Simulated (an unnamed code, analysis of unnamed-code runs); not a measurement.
# V_N in GaN (F-43m), charge 0

How does the lattice of GaN (F-43m) respond to V_N at charge 0, and which states lie at the filling edge? The model is a cell of 54 host atoms with 1 N taken out.

Calculated with the unnamed code; plane-wave PAW DFT, PBE; relaxation and single points of a defect supercell.

### Step 1. The structure

The cell holds 53 atoms: 27 Ga and 26 N. Cell: a = 9.650 Å, b = 9.650 Å, c = 9.650 Å, α = 60.0°, β = 60.0°, γ = 60.0°. It derives from GaN (space group F-43m). Nearest the centre at fractional (0.417, 0.417, 0.417): Ga32 at 1.97 Å, Ga44 at 1.97 Å, Ga28 at 1.97 Å, Ga27 at 1.97 Å, N45 at 3.22 Å, N33 at 3.22 Å, N39 at 3.22 Å, N43 at 3.22 Å.

Coordinates:

```xyz
53
Lattice="0.0000 6.8233 6.8233 6.8233 0.0000 6.8233 6.8233 6.8233 0.0000" Properties=species:S:1:pos:R:3 pbc="T T T"
Ga    0.0000    0.0000    0.0000
N     1.1372    1.1372    1.1372
Ga    2.2744    2.2744    0.0000
N     3.4116    3.4116    1.1372
Ga    4.5488    4.5488    0.0000
N     5.6861    5.6861    1.1372
Ga    2.2744    0.0000    2.2744
N     3.4116    1.1372    3.4116
Ga    4.5488    2.2744    2.2744
N     5.6861    3.4116    3.4116
Ga    6.8233    4.5488    2.2744
N     7.9605    5.6861    3.4116
Ga    4.5488    0.0000    4.5488
N     5.6861    1.1372    5.6861
Ga    6.8233    2.2744    4.5488
N     7.9605    3.4116    5.6861
Ga    9.0977    4.5488    4.5488
N    10.2349    5.6861    5.6861
Ga    0.0000    2.2744    2.2744
N     1.1372    3.4116    3.4116
Ga    2.2744    4.5488    2.2744
N     3.4116    5.6861    3.4116
Ga    4.5488    6.8233    2.2744
N     5.6861    7.9605    3.4116
Ga    2.2744    2.2744    4.5488
N     3.4116    3.4116    5.6861
Ga    4.5488    4.5488    4.5488
Ga    6.8233    6.8233    4.5488
N     7.9605    7.9605    5.6861
Ga    4.5488    2.2744    6.8233
N     5.6861    3.4116    7.9605
Ga    6.8233    4.5488    6.8233
N     7.9605    5.6861    7.9605
Ga    9.0977    6.8233    6.8233
N    10.2349    7.9605    7.9605
Ga    0.0000    4.5488    4.5488
N     1.1372    5.6861    5.6861
Ga    2.2744    6.8233    4.5488
N     3.4116    7.9605    5.6861
Ga    4.5488    9.0977    4.5488
N     5.6861   10.2349    5.6861
Ga    2.2744    4.5488    6.8233
N     3.4116    5.6861    7.9605
Ga    4.5488    6.8233    6.8233
N     5.6861    7.9605    7.9605
Ga    6.8233    9.0977    6.8233
N     7.9605   10.2349    7.9605
Ga    4.5488    4.5488    9.0977
N     5.6861    5.6861   10.2349
Ga    6.8233    6.8233    9.0977
N     7.9605    7.9605   10.2349
Ga    9.0977    9.0977    9.0977
N    10.2349   10.2349   10.2349
```

Screening for the image-charge correction: ε∞ = 6.00, ε0 = 10.56, computed on the host (DFPT, PBEsol, on the r2SCAN cell), and a cell off the functional's own equilibrium shifts the ionic part.

The cell's shortest repeat is 9.6 Å.

Spin is on, and the cell's moment is fixed at 1 μB.

### Step 2. Relaxing the atoms, PBE

Each atom starts 0.05 Å or so off its site in a random direction: a symmetric start keeps its symmetry, and would miss off-centre moves and Jahn–Teller distortions. Forces are taken at the zone centre alone. The electron count is odd, so at least one spin is unpaired; this run locks the moment at 1 μB.

The input, q0_M1.relax_smeared/input.yaml:

```yaml
crystal:
  lattice:
    - [0.0, 6.82326035, 6.82326035]
    - [6.82326035, 0.0, 6.82326035]
    - [6.82326035, 6.82326035, 0.0]
  atoms:
    - { symbol: Ga, position: [0.0, 0.0, 0.0] }
    - { symbol: "N", position: [0.08333333, 0.08333333, 0.08333333] }
    - { symbol: Ga, position: [0.0, 0.0, 0.33333333] }
    - { symbol: "N", position: [0.08333333, 0.08333333, 0.41666667] }
    - { symbol: Ga, position: [0.0, 0.0, 0.66666667] }
    - { symbol: "N", position: [0.08333333, 0.08333333, 0.75] }
    - { symbol: Ga, position: [0.0, 0.33333333, 0.0] }
    - { symbol: "N", position: [0.08333333, 0.41666667, 0.08333333] }
    - { symbol: Ga, position: [0.0, 0.33333333, 0.33333333] }
    - { symbol: "N", position: [0.08333333, 0.41666667, 0.41666667] }
    - { symbol: Ga, position: [0.0, 0.33333333, 0.66666667] }
    - { symbol: "N", position: [0.08333333, 0.41666667, 0.75] }
    - { symbol: Ga, position: [0.0, 0.66666667, 0.0] }
    - { symbol: "N", position: [0.08333333, 0.75, 0.08333333] }
    - { symbol: Ga, position: [0.0, 0.66666667, 0.33333333] }
    - { symbol: "N", position: [0.08333333, 0.75, 0.41666667] }
    - { symbol: Ga, position: [0.0, 0.66666667, 0.66666667] }
    - { symbol: "N", position: [0.08333333, 0.75, 0.75] }
    - { symbol: Ga, position: [0.33333333, 0.0, 0.0] }
    - { symbol: "N", position: [0.41666667, 0.08333333, 0.08333333] }
    - { symbol: Ga, position: [0.33333333, 0.0, 0.33333333] }
    - { symbol: "N", position: [0.41666667, 0.08333333, 0.41666667] }
    - { symbol: Ga, position: [0.33333333, 0.0, 0.66666667] }
    - { symbol: "N", position: [0.41666667, 0.08333333, 0.75] }
    - { symbol: Ga, position: [0.33333333, 0.33333333, 0.0] }
    - { symbol: "N", position: [0.41666667, 0.41666667, 0.08333333] }
    - { symbol: Ga, position: [0.33333333, 0.33333333, 0.33333333] }
    - { symbol: Ga, position: [0.33333333, 0.33333333, 0.66666667] }
    - { symbol: "N", position: [0.41666667, 0.41666667, 0.75] }
    - { symbol: Ga, position: [0.33333333, 0.66666667, 0.0] }
    - { symbol: "N", position: [0.41666667, 0.75, 0.08333333] }
    - { symbol: Ga, position: [0.33333333, 0.66666667, 0.33333333] }
    - { symbol: "N", position: [0.41666667, 0.75, 0.41666667] }
    - { symbol: Ga, position: [0.33333333, 0.66666667, 0.66666667] }
    - { symbol: "N", position: [0.41666667, 0.75, 0.75] }
    - { symbol: Ga, position: [0.66666667, 0.0, 0.0] }
    - { symbol: "N", position: [0.75, 0.08333333, 0.08333333] }
    - { symbol: Ga, position: [0.66666667, 0.0, 0.33333333] }
    - { symbol: "N", position: [0.75, 0.08333333, 0.41666667] }
    - { symbol: Ga, position: [0.66666667, 0.0, 0.66666667] }
    - { symbol: "N", position: [0.75, 0.08333333, 0.75] }
    - { symbol: Ga, position: [0.66666667, 0.33333333, 0.0] }
    - { symbol: "N", position: [0.75, 0.41666667, 0.08333333] }
    - { symbol: Ga, position: [0.66666667, 0.33333333, 0.33333333] }
    - { symbol: "N", position: [0.75, 0.41666667, 0.41666667] }
    - { symbol: Ga, position: [0.66666667, 0.33333333, 0.66666667] }
    - { symbol: "N", position: [0.75, 0.41666667, 0.75] }
    - { symbol: Ga, position: [0.66666667, 0.66666667, 0.0] }
    - { symbol: "N", position: [0.75, 0.75, 0.08333333] }
    - { symbol: Ga, position: [0.66666667, 0.66666667, 0.33333333] }
    - { symbol: "N", position: [0.75, 0.75, 0.41666667] }
    - { symbol: Ga, position: [0.66666667, 0.66666667, 0.66666667] }
    - { symbol: "N", position: [0.75, 0.75, 0.75] }
  host:
    repeats: [3, 3, 3]
    atoms:
      - { symbol: Ga, position: [0.0, 0.0, 0.0] }
      - { symbol: "N", position: [0.25, 0.25, 0.25] }
basis:
  ecutwfc: 420
  xc_grid: 2
hamiltonian:
  xc: pbe
  pseudopotentials: { kind: paw, paw: { folder: soft_1 } }
kpoints:
  mp_grid: { grid: [1, 1, 1] }
magnetization:
  spin_polarized: true
  initial_magnetization: 1
  spin_locking: { lock_magnetization: hard }
scf:
  occupations: { method: fermi_dirac, width: 0.01 }
  max_iter: 60
output:
  forces: true
  charged_corrections:
    epsilon: 6.0
    static_epsilon: 10.56
    defect_position: [0.416667, 0.416667, 0.416667]
relax:
  f_tol: 0.01
  max_steps: 80
  random_displacement: { amplitude: 0.05, seed: 997 }
checkpoint:
  write: "../q0_M1.relax_smeared.run"
  compress: false
  write_wavefunctions: true
  write_every: 100000
```

Run with:

```bash
$ dft run input.yaml --threads 4 --pin off --max-ram 11304MiB --backend cpu --events-out ev --progress --plain --runs-dir out
```

Numbers of over 12 decimals in the logs are rounded to 6 here.

The log of the run:

```text
[... repeated set-up lines and file paths are left out, and long positions are rounded to six places ...]
Engine: dft, aarch64-unknown-linux-gnu
Pseudopotentials: kind: paw
Pseudopotential: Ga, paw, valence charge 13, recommended cutoff 420 eV (normal), soft_1/Ga.paw
Pseudopotential: N, paw, valence charge 5, recommended cutoff 420 eV (normal), soft_1/N.paw
Functional definition: PBE
  parameter kappa = 0.804
  parameter beta = 0.066725
  exchange = pbe_x(kappa = kappa, mu = beta*pi^2/3)
  correlation = pbe_c(beta = beta)
Crystal: 53 atoms, lattice volume = 635.339 Å³
Basis set: ecut = 420 eV, 12387 PW (Γ), exchange–correlation on 144×144×144 points (8 copies of the dense FFT grid, shifted against one another)
Bands: 294, of which v1, the nominal top of the filled ones, is band 241 counted from 1 (240 counted from 0)
Symmetry: 1 space group operations
k-points: 1
Non-local potential: Ga, projectors of the file, l = 0: 2, l = 1: 2, l = 2: 3, l = 3: 1
Non-local potential: N, projectors of the file, l = 0: 2, l = 1: 2, l = 2: 1
PAW form: soft (Blöchl's): semilocal exchange-correlation on the pseudo side does not see the compensation charge
PAW one-centre angular grid: Ga, 590 points (default); XC on 64 Gauss nodes
PAW one-centre angular grid: N, 110 points (default); XC on 64 Gauss nodes
Initial density: superposition of atomic densities (chi_scale 0.1, normalization cell, long waves kept (reshape's long-wave potential 0.23 eV rms))
Starting moments: Σ|m| = 1 μB on 53 of 53 sites
Initial wavefunctions: pseudopotential atomic-orbital guess
Functional: x = pbe(κ = 0.804, μ = 0.219515), c = pbe(β = 0.066725)
SCF iter   1: F=—  HF=-112157.879621 eV  |F-HF|=—  |Δ(HF+E_count)|=         —  Δρ=5.61e-2 (↑5.35e-2 ↓5.61e-2)  dr2=6.88e1  dr2_m=2.98e-2  M=1.000 μB ∫|m|=1.063 μB  β_m=0.30  ethr=3.10e-3  ⟨swp⟩=6.0  Hψ=1936  notcnv=0  defer=4
preconditioner: auto → Resta (q_TF=auto, 2.605 Å⁻¹)  ε∞=4.9  [insulator: Δε(μ)=0.911 eV  Ē_g=16.422 eV  σ=0.010 eV  W_gap=1.00  n_scr=180 (ndim 8)  ℏωp=32.3 eV  f_vac=0.000  D(μ)=0.00/eV (n_scr^D=0)  ε∞_Penn≈4.9]
spin=Collinear: Resta preconditioning applied to the charge; magnetization (m = ρ↑ − ρ↓) channel mixes plain (no charge-response kernel on spin).
SCF iter   2: F=—  HF=-112144.299199 eV  |F-HF|=—  |Δ(HF+E_count)|=    1.36e1  Δρ=3.38e-2 (↑3.16e-2 ↓3.38e-2)  dr2=2.11e1  dr2_m=1.51e-2  M=1.000 μB ∫|m|=1.073 μB  β_m=0.48  ethr=3.10e-3  ⟨swp⟩=2.0  Hψ=807  notcnv=0  defer=97
SCF iter   3: F=—  HF=-112139.417559 eV  |F-HF|=—  |Δ(HF+E_count)|=    4.88e0  Δρ=1.14e-2 (↑1.07e-2 ↓1.14e-2)  dr2=1.89e0  dr2_m=1.48e-3  M=1.000 μB ∫|m|=1.101 μB  β_m=0.69  ethr=3.10e-3  ⟨swp⟩=3.0  Hψ=978  notcnv=0  defer=97
SCF iter   4: F=—  HF=-112139.190077 eV  |F-HF|=—  |Δ(HF+E_count)|=   2.27e-1  Δρ=1.83e-3 (↑1.83e-3 ↓1.81e-3)  dr2=9.55e-2  dr2_m=4.74e-5  M=1.000 μB ∫|m|=1.134 μB  β_m=0.66  ethr=3.92e-4  ⟨swp⟩=3.0  Hψ=1166  notcnv=0  defer=98
SCF iter   5: F=—  HF=-112139.183479 eV  |F-HF|=—  |Δ(HF+E_count)|=   6.60e-3  Δρ=1.40e-3 (↑1.40e-3 ↓1.40e-3)  dr2=3.07e-2  dr2_m=2.01e-5  M=1.000 μB ∫|m|=1.136 μB  β_m=0.83  ethr=1.99e-5  ⟨swp⟩=2.0  Hψ=978  notcnv=0  defer=98
SCF iter   6: F=—  HF=-112139.206681 eV  |F-HF|=—  |Δ(HF+E_count)|=   2.32e-2  Δρ=2.87e-4 (↑2.84e-4 ↓2.87e-4)  dr2=1.95e-3  dr2_m=2.40e-6  M=1.000 μB ∫|m|=1.137 μB  β_m=0.90  ethr=6.38e-6  ⟨swp⟩=2.5  Hψ=982  notcnv=0  defer=98
SCF iter   7: F=—  HF=-112139.208868 eV  |F-HF|=—  |Δ(HF+E_count)|=   2.19e-3  Δρ=1.29e-4 (↑1.29e-4 ↓1.28e-4)  dr2=4.13e-4  dr2_m=3.24e-7  M=1.000 μB ∫|m|=1.138 μB  β_m=0.79  ethr=4.05e-7  ⟨swp⟩=2.0  Hψ=1028  notcnv=0  defer=98
SCF iter   8: F=—  HF=-112139.208847 eV  |F-HF|=—  |Δ(HF+E_count)|=   2.11e-5  Δρ=4.17e-5 (↑4.17e-5 ↓3.98e-5)  dr2=3.36e-5  dr2_m=1.91e-7  M=1.000 μB ∫|m|=1.138 μB  β_m=0.83  ethr=8.58e-8  ⟨swp⟩=2.0  Hψ=971  notcnv=0  defer=98
SCF iter   9: F=—  HF=-112139.208872 eV  |F-HF|=—  |Δ(HF+E_count)|=   2.50e-5  Δρ=1.29e-5 (↑1.29e-5 ↓1.21e-5)  dr2=3.88e-6  dr2_m=1.54e-8  M=1.000 μB ∫|m|=1.138 μB  β_m=0.81  ethr=6.98e-9  ⟨swp⟩=2.0  Hψ=971  notcnv=0  defer=98
SCF iter  10: F=-112139.208873 eV  HF=-112139.208874 eV  |F-HF|=5.28e-7  |Δ(HF+E_count)|=   1.71e-6  Δρ=5.53e-6 (↑5.53e-6 ↓5.47e-6)  dr2=7.38e-7  dr2_m=1.63e-9  M=1.000 μB ∫|m|=1.138 μB  ethr=5.20e-10  ⟨swp⟩=4.0  Hψ=1579  notcnv=0
SCF 1 converged in 10 iterations: F = -112139.208873 eV  dr2 = 7.38e-7
  greatest PAW one-centre occupation: 0.995 electrons in one spin orbital (limit 2), on the Ga atom at site 37 (counted from 0), in its partial waves of l = 2
relax step   1: F+E_penalty+E_count = -112139.20887319 eV  Δ(F+E_penalty+E_count) = +0.000e0 eV  max|allowed force component| = 1.470e0 eV/Å  Δτ_max = 0.0000 Å  (10 SCF iters, dr2 threshold 2.50e-6 eV, accepted)
[... the SCF cycles and remarks between the steps are left out from here to the last step ...]
relax step   2: F+E_penalty+E_count = -112140.18441548 eV  Δ(F+E_penalty+E_count) = -9.755e-1 eV  max|allowed force component| = 7.169e-1 eV/Å  Δτ_max = 0.1027 Å  (6 SCF iters, dr2 threshold 1.00e-4 eV, accepted)
relax step   3: F+E_penalty+E_count = -112140.52245591 eV  Δ(F+E_penalty+E_count) = -3.380e-1 eV  max|allowed force component| = 2.907e-2 eV/Å  Δτ_max = 0.0409 Å  (6 SCF iters, dr2 threshold 3.21e-5 eV, accepted)
relax step   4: F+E_penalty+E_count = -112140.52245875 eV  Δ(F+E_penalty+E_count) = -2.841e-6 eV  max|allowed force component| = 2.901e-2 eV/Å  Δτ_max = 0.0000 Å  (4 SCF iters, accepted)
SCF iter   1: F=—  HF=-112140.523075 eV  |F-HF|=—  |Δ(HF+E_count)|=         —  Δρ=3.69e-4 (↑3.34e-4 ↓3.69e-4)  dr2=1.27e-3  dr2_m=2.85e-6  M=1.000 μB ∫|m|=1.139 μB  β_m=0.30  ethr=3.05e-6  ⟨swp⟩=5.0  Hψ=1650  notcnv=0  defer=94
SCF iter   2: F=—  HF=-112140.522863 eV  |F-HF|=—  |Δ(HF+E_count)|=   2.11e-4  Δρ=2.54e-4 (↑2.30e-4 ↓2.54e-4)  dr2=5.87e-4  dr2_m=1.43e-6  M=1.000 μB ∫|m|=1.139 μB  β_m=0.61  ethr=2.63e-7  ⟨swp⟩=2.0  Hψ=1108  notcnv=0  defer=94
SCF iter   3: F=—  HF=-112140.522744 eV  |F-HF|=—  |Δ(HF+E_count)|=   1.20e-4  Δρ=2.46e-5 (↑2.42e-5 ↓2.46e-5)  dr2=1.26e-5  dr2_m=1.55e-8  M=1.000 μB ∫|m|=1.139 μB  β_m=0.66  ethr=1.22e-7  ⟨swp⟩=2.0  Hψ=978  notcnv=0  defer=94
SCF iter   4: F=—  HF=-112140.523137 eV  |F-HF|=—  |Δ(HF+E_count)|=   3.93e-4  Δρ=1.15e-5 (↑1.14e-5 ↓1.15e-5)  dr2=3.67e-6  dr2_m=3.28e-9  M=1.000 μB ∫|m|=1.139 μB  β_m=0.79  ethr=2.62e-9  ⟨swp⟩=2.0  Hψ=975  notcnv=0  defer=94
SCF iter   5: F=—  HF=-112140.523137 eV  |F-HF|=—  |Δ(HF+E_count)|=   6.16e-7  Δρ=2.58e-6 (↑2.54e-6 ↓2.58e-6)  dr2=1.76e-7  dr2_m=1.49e-10  M=1.000 μB ∫|m|=1.139 μB  β_m=0.81  ethr=7.62e-10  ⟨swp⟩=2.0  Hψ=963  notcnv=0  defer=94
SCF iter   6: F=-112140.523137 eV  HF=-112140.523137 eV  |F-HF|=4.12e-8  |Δ(HF+E_count)|=   2.73e-8  Δρ=1.53e-6 (↑1.53e-6 ↓1.50e-6)  dr2=5.59e-8  dr2_m=3.25e-11  M=1.000 μB ∫|m|=1.139 μB  ethr=2.08e-11  ⟨swp⟩=4.0  Hψ=1844  notcnv=0
SCF 5 converged in 6 iterations: F = -112140.523137 eV  dr2 = 5.59e-8
relax step   5: F+E_penalty+E_count = -112140.52313745 eV  Δ(F+E_penalty+E_count) = -6.787e-4 eV  max|allowed force component| = 1.152e-3 eV/Å  Δτ_max = 0.0120 Å  (6 SCF iters, accepted)
NSCF: frozen V_eff on 1 k-points
the band table was solved once a step of the walk had ended and its energy, with any forces and stress, was formed, with the checks that follow a solve (2234 applications of the Hamiltonian). They found nothing against the state; [...]
SCF converged after 6 iterations
Stability checked in part: among states of this total moment the steps that led to this state did not find it unstable. No probe was made; neither looks for a lower state of another moment (fixed_total_moment; see scf.lower_state_search)
Magnetization: 1.0000 μB (241.0000 up, 240.0000 down)
Absolute magnetization: 1.0731 μB (∫|ρ↑−ρ↓|, with the PAW one-centre terms)
Spin contamination: 0.0004 ħ² per cell (⟨S²⟩ above its minimum at these occupations)
Per-site moments (μB) at R_I (Å): [(0.00542656, 0.811963), (0.014273, 0.809548), (0.00164059, 0.809556), [... 50 left out ...]
Free energy (F): -112140.523137 eV
Harris-Foulkes:  -112140.523137 eV  (|F-HF|=4.12e-8)
Internal energy: -112140.523137 eV  (E = F + TS)
E sigma→0 (E₀):  -112140.523137 eV
Fermi energy:    11.101156 (↑ 11.689549, ↓ 10.162851) eV
--- Per-component energies (eV) ---
  E_band       = -387.247097
  E_kinetic    = 6363.533290
  E_local      = -39118.691673  (includes V_loc(G=0)·N_el)
  E_nonlocal   = -1515.293104
  E_hartree    = 24540.795452
  E_xc         = -3233.069400
  E_vxc        = -3446.402000  (∫ρ·V_xc dr)
  E_paw        = -57234.372823  (= ΣΔE_a)
  E_vpaw       = -11752.004537  (= ΣTr[D̂ρ^β])
  E_aug_tail   = 0.019355  (compensation charges beyond the density's cutoff)
  E_ewald      = -41943.444234
  E_smearing   = -0.000000  (= −TS)
  E_closure    = 0.000000  (closes the sum)
  Σ components = -112140.523137   (vs F -112140.523137, Δ=0.00e0)
--- Forces (eV/Å), atoms counted from 1 ---
  atom   1  Ga    -0.00009087    -0.00004869    -0.00014261
  atom   2  N     -0.00022444    -0.00006171     0.00001477
  [... 9 atoms left out ...]
  atom  12  N      0.00042466    -0.00012822    -0.00054949
  [... 3 atoms left out ...]
  atom  16  N     -0.00004574    -0.00008914     0.00045744
  [... 7 atoms left out ...]
  atom  24  N     -0.00047153    -0.00014222    -0.00003969
  [... 2 atoms left out ...]
  atom  27  Ga    -0.00096911    -0.00020836    -0.00040167
  atom  28  Ga    -0.00040332    -0.00099136     0.00064344
  [... 2 atoms left out ...]
  atom  31  N     -0.00005451    -0.00021088     0.00057361
  atom  32  Ga    -0.00068487     0.00093066    -0.00034404
  [... 6 atoms left out ...]
  atom  39  N     -0.00007410    -0.00053909    -0.00038339
  [... 3 atoms left out ...]
  atom  43  N     -0.00000252     0.00013303    -0.00063155
  atom  44  Ga     0.00095724    -0.00063890     0.00016797
  [... 9 atoms left out ...]
  max |Σ_I F_I| component: 2.37e-5 eV/Å
--- Band table (eV) ---
  k-point 0 ↑: bands = ["-6.5057", "-5.9353", "-5.9353", "-5.9352", [... 286 left out ...] "17.6488", "17.6489", "18.5022", "18.5453"]
  k-point 0 ↓: bands = ["-6.4827", "-5.9222", "-5.9221", "-5.9221", [... 286 left out ...] "17.7173", "17.7174", "18.5528", "18.5880"]
--- Relaxed structure (5 steps of the walk, 5 accepted, 0 SCFs on fresh bases) ---
  F+E_penalty+E_count = -112140.52313745 eV   max|allowed force component| = 1.152e-3 eV/Å
  atoms:
    - { symbol: Ga, position: [-6.405931660678521e-5, 2.272470821341651e-5, 7.601891891367097e-5] }
    - { symbol: N, position: [0.083353, 0.083431, 0.083504] }
    [... 9 atoms left out ...]
    - { symbol: N, position: [0.084015, 0.417046, 0.749425] }
    [... 3 atoms left out ...]
    - { symbol: N, position: [0.084005, 0.749360, 0.417109] }
    [... 7 atoms left out ...]
    - { symbol: N, position: [0.416968, 0.084081, 0.749429] }
    [... 2 atoms left out ...]
    - { symbol: Ga, position: [0.331402, 0.331500, 0.331548] }
    - { symbol: Ga, position: [0.331391, 0.331456, 0.673228] }
    [... 2 atoms left out ...]
    - { symbol: N, position: [0.416971, 0.749359, 0.084146] }
    - { symbol: Ga, position: [0.331382, 0.673158, 0.331522] }
    [... 6 atoms left out ...]
    - { symbol: N, position: [0.749293, 0.084079, 0.417114] }
    [... 3 atoms left out ...]
    - { symbol: N, position: [0.749293, 0.417043, 0.084147] }
    - { symbol: Ga, position: [0.673080, 0.331455, 0.331530] }
    [... 9 atoms left out ...]
```

Run time: 49 s. Hardware: 4 threads of Arm Neoverse V1, shared host; peak memory 1.5 GiB; 3.2 min of CPU time.

The steps of the relaxation:

```tsv
step	energy less that of the first step (eV)	largest force component (eV/Å)
1	0.0000	1.4701
2	-0.9755	0.7169
3	-1.3136	0.0291
4	-1.3136	0.0290
5	-1.3143	0.0012
```

The atoms that moved most (Å, from the sites as typed, ahead of the random displacement, the mean shift of all atoms taken out):

```tsv
atom	dx	dy	dz	length
Ga28	0.029	0.029	-0.029	0.050
Ga32	0.029	-0.029	0.028	0.049
Ga44	-0.029	0.029	0.028	0.049
Ga27	-0.028	-0.028	-0.028	0.049
Ga7	0.000	0.014	0.000	0.014
Ga9	-0.014	0.000	0.000	0.014
Ga21	0.000	-0.014	0.000	0.014
Ga19	0.014	0.000	0.000	0.014
```

The largest force component ends at 0.0012 eV/Å, within the tolerance of 0.01 eV/Å. The energy fell by 1.31 eV, counted from the randomly displaced start.

The atoms nearest to the centre after the run:

```tsv
atom	distance (Å)
Ga27	2.013
Ga44	2.020
Ga32	2.021
Ga28	2.021
N26	3.205
N22	3.206
N10	3.206
N43	3.209
N31	3.210
N39	3.210
N24	3.210
N16	3.210
N12	3.210
N45	3.214
N33	3.214
N29	3.214
```

(Continued in part 2 of 2.)

[Logs are printed without paths, hosts, clocks, repeated set-up lines and the standing remarks that a program may print on its own settings, such as how far it seeks lower states.]

[Hosts, paths, dates, database ids (printed as entryN), source tags and the programs' standing remarks are cut or masked in the printed files.]

[A defect's name tells the site on which it was built; relaxed atoms can leave that site.]

[For some hosts the program warned that the k-mesh of the response run may be too coarse for force constants and the static dielectric constant; such warnings are not shown here.]
